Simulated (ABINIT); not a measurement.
# Cl (Cmce): G0W0 in ABINIT against the exchange cutoff, part 2 of 2

Wanted: the cheapest exchange cutoff that holds the gap of Cl (Cmce).

ABINIT 10.8.3; PBE and many-body steps on it, plane waves. Known limits of the many-body steps: not at the basis limit; coarse k mesh.

So far. Step 2 (Screening, 4×4×2 mesh, 101 bands, screening to 130.6 eV): Local fields lower ε∞ by 19 %. On a Γ-centred mesh this coarse the value itself is usually too large, while a short band sum pulls it down.

## 5. 10 Ha

Level of this step: G0W0 on PBE, plane waves, norm-conserving pseudopotentials (ABINIT).

The self-energy is evaluated for the states that the input lists, and the levels follow from it, in one-shot runs by the linearised quasiparticle equation.

The input, run.abi:

```
acell 3*1.0 Angstrom
rprim 
  3.145000000000 -2.250000000000 0.000000000000
  3.145000000000 2.250000000000 0.000000000000
  0.000000000000 0.000000000000 8.210000000000
ntypat 1
znucl 17
natom 4
typat 1 1 1 1
xred 
  0.870000000000 0.130000000000 0.100000000000
  0.630000000000 0.370000000000 0.600000000000
  0.130000000000 0.870000000000 0.900000000000
  0.370000000000 0.630000000000 0.400000000000
pp_dirpath "pseudos"
pseudos "Cl.upf"
ecut 25
ngkpt 4 4 2
nshiftk 1
shiftk 0 0 0
kptopt 1
chksymbreak 0
istwfk *1
occopt 1
irdwfk 1
optdriver 4
nband 101
gwcalctyp 0
ecutsigx 10
symsigma 1
nkptgw 2
kptgw 
  0.5000000000 0.5000000000 0.0000000000
  0.0000000000 0.0000000000 0.0000000000
bdgw 
  13 16
  13 16
ecuteps 4.8
irdscr 1
ppmodel 1
indata_prefix "in"
outdata_prefix "out"
tmpdata_prefix "tmp"
```

The run is started by

```bash
$ OMP_NUM_THREADS=1 mpirun -n 4 abinit run.abi > log
```

The log of the run:

```text
.Version 10.8.3 of ABINIT. v10.8.2 released Aug 2026.

 Symmetries : space group Cm c a (# 64); Bravais oC (1-face-center ortho.)
[... echo of the input left out ...]
== DATASET  1 ==================================================================
-   mpi_nproc: 4, omp_nthreads: 1 (-1 if OMP is not activated)

--- !DatasetInfo
iteration_state: {dtset: 1, }
dimensions: {natom: 4, nkpt: 14, mband: 101, nsppol: 1, nspinor: 1, nspden: 1, mpw: 4726, }
cutoff_energies: {ecut:  25.0, pawecutdg:  -1.0, }
[...]
Band     E0 <VxcDFT>   SigX SigC(E0)      Z dSigC/dE  Sig(E)    E-E0       E
[...]
15   1.645 -13.980  -8.970  -2.758   0.795  -0.258 -12.189   1.791   3.436
       16   2.208 -14.626  -9.211  -2.918   0.787  -0.271 -12.661   1.965   4.173

== END DATASET(S) ==============================================================
================================================================================

 -outvars: echo values of variables after computation  --------
           etotal      0.0000000000E+00
            nband         101
             nkpt          14
          spgroup          64
 [... the other variables as echoed above ...]

 Calculation completed.
```

The job ended after 20 s (4 MPI ranks of Arm Neoverse V2, shared host; peak memory 1.7 GiB; 78 s of CPU time).

Numbers from this step:

* G0W0 gap on the points computed: 5.662 eV
* starting gap on the mesh: 2.469 eV
* k of the valence top: 0.5, 0.5, 0
* k of the conduction bottom: 0, 0, 0
* least direct G0W0 gap on the computed points: 5.713 eV

The gap on the mesh goes from 2.47 eV to 5.66 eV, a correction of +3.19 eV.

## 6. 17.5 Ha

run.abi: that of step 5 with these lines changed.

```diff
@@ -28,3 +28,3 @@
 gwcalctyp 0
-ecutsigx 10
+ecutsigx 17.5
 symsigma 1
```

The log of the run:

```text
.Version 10.8.3 of ABINIT. v10.8.2 released Aug 2026.

 Symmetries : space group Cm c a (# 64); Bravais oC (1-face-center ortho.)
[... echo of the input left out ...]
== DATASET  1 ==================================================================
-   mpi_nproc: 4, omp_nthreads: 1 (-1 if OMP is not activated)

--- !DatasetInfo
iteration_state: {dtset: 1, }
dimensions: {natom: 4, nkpt: 14, mband: 101, nsppol: 1, nspinor: 1, nspden: 1, mpw: 4726, }
cutoff_energies: {ecut:  25.0, pawecutdg:  -1.0, }
[...]
Band     E0 <VxcDFT>   SigX SigC(E0)      Z dSigC/dE  Sig(E)    E-E0       E
[...]
15   1.645 -13.980  -8.980  -2.758   0.795  -0.258 -12.198   1.782   3.428
       16   2.208 -14.626  -9.221  -2.918   0.787  -0.271 -12.669   1.957   4.165

== END DATASET(S) ==============================================================
================================================================================

 -outvars: echo values of variables after computation  --------
           etotal      0.0000000000E+00
            nband         101
             nkpt          14
          spgroup          64
 [... the other variables as echoed above ...]

 Calculation completed.
```

Run time: 20 s. Hardware: 4 MPI ranks; peak memory 1.7 GiB; 78 s of CPU time.

Numbers from this step:

```
G0W0 gap on the points computed              : 5.662 eV
starting gap on the mesh                     : 2.469 eV
k of the valence top                         : 0.5, 0.5, 0
k of the conduction bottom                   : 0, 0, 0
least direct G0W0 gap on the computed points : 5.713 eV
```

Against the run before, the gap moves by +0.000 eV.

## 7. 25 Ha

run.abi: that of step 6 with these lines changed.

```diff
@@ -28,3 +28,3 @@
 gwcalctyp 0
-ecutsigx 17.5
+ecutsigx 25
 symsigma 1
```

The log of the run:

```text
.Version 10.8.3 of ABINIT. v10.8.2 released Aug 2026.

 Symmetries : space group Cm c a (# 64); Bravais oC (1-face-center ortho.)
[... echo of the input left out ...]
== DATASET  1 ==================================================================
-   mpi_nproc: 4, omp_nthreads: 1 (-1 if OMP is not activated)

--- !DatasetInfo
iteration_state: {dtset: 1, }
dimensions: {natom: 4, nkpt: 14, mband: 101, nsppol: 1, nspinor: 1, nspden: 1, mpw: 4726, }
cutoff_energies: {ecut:  25.0, pawecutdg:  -1.0, }
[...]
Band     E0 <VxcDFT>   SigX SigC(E0)      Z dSigC/dE  Sig(E)    E-E0       E
[...]
15   1.645 -13.980  -8.981  -2.758   0.795  -0.258 -12.198   1.782   3.427
       16   2.208 -14.626  -9.222  -2.918   0.787  -0.271 -12.670   1.957   4.164

== END DATASET(S) ==============================================================
================================================================================

 -outvars: echo values of variables after computation  --------
           etotal      0.0000000000E+00
            nband         101
             nkpt          14
          spgroup          64
 [... the other variables as echoed above ...]

 Calculation completed.
```

The job ended after 20 s (4 MPI ranks; peak memory 1.7 GiB).

This step gave:

```yaml
g0w0_gap_on_the_points_computed: 5.661 eV
starting_gap_on_the_mesh: 2.469 eV
k_of_the_valence_top: 0.5, 0.5, 0
k_of_the_conduction_bottom: 0, 0, 0
least_direct_g0w0_gap_on_the_computed_points: 5.713 eV
```

Against the run before, the gap moves by −0.001 eV.

## 8. Side by side

Times are wall times on 4 MPI ranks of Arm Neoverse V2, shared host, good to a factor of about two. A run's time includes the screening step that it read.

```csv
run,mesh,bands,screening cutoff (eV),DFT gap (eV),gap on the mesh (eV),direct (eV),ε∞ used,time
2.5 Ha,4×4×2,101,130.6,2.469,5.732,5.778,2.81,75 s
5 Ha,4×4×2,101,130.6,2.469,5.658,5.707,2.81,89 s
10 Ha,4×4×2,101,130.6,2.469,5.662,5.713,2.81,89 s
17.5 Ha,4×4×2,101,130.6,2.469,5.662,5.713,2.81,89 s
25 Ha,4×4×2,101,130.6,2.469,5.661,5.713,2.81,90 s
```

## 9. Outcome

- 2.5 Ha: 5.732 eV
- 5 Ha: 5.658 eV
- 10 Ha: 5.662 eV
- 17.5 Ha: 5.662 eV
- 25 Ha: 5.661 eV
- known limits: not at the basis limit; coarse k mesh

What this shows: The setting moved: exchange cutoff. From 2.5 Ha to 25 Ha the gap moves by −0.07 eV. It holds to 0.03 eV from 5 Ha on. Bands and screening cutoff are coupled, so a series along one setting does not show full convergence. Below the screening cutoff the correlation part is cut too. Bands and cutoff are finite, so the gap is not at the basis limit. The miss can reach some tenths of an eV and take either sign; the mesh is an error of its own. In the G0W0 runs levels were corrected at 2 k points alone, so a gap called «on the mesh» is the least over those, and an edge elsewhere would be missed. The 4×4×2 mesh is coarse for this cell, which bears on the long-range parts of exchange and screening.

[Paths, hosts, dates, memory and timing lines, banners, echoed tables and standing remarks are left out of the program output.]

[Logs are printed without paths, hosts, clocks, repeated set-up lines and the standing remarks that a program may print on its own settings, such as how far it seeks lower states.]

[Runs of the session that timed out or met a known fault of the program may be left out.]

[Hosts, paths, dates, database ids (printed as entryN), source tags and the programs' standing remarks are cut or masked in the printed files.]

[G0W0 gaps are taken among the corrected bands and points alone; a level outside them can change the order at an edge.]

[Where the unnamed code stands beside ABINIT at settings called matched, ABINIT's density can come from a denser mesh and the files from another edition; pairs whose starting gaps differed by over 0.03 eV were left out, so agreement reads better than it is.]
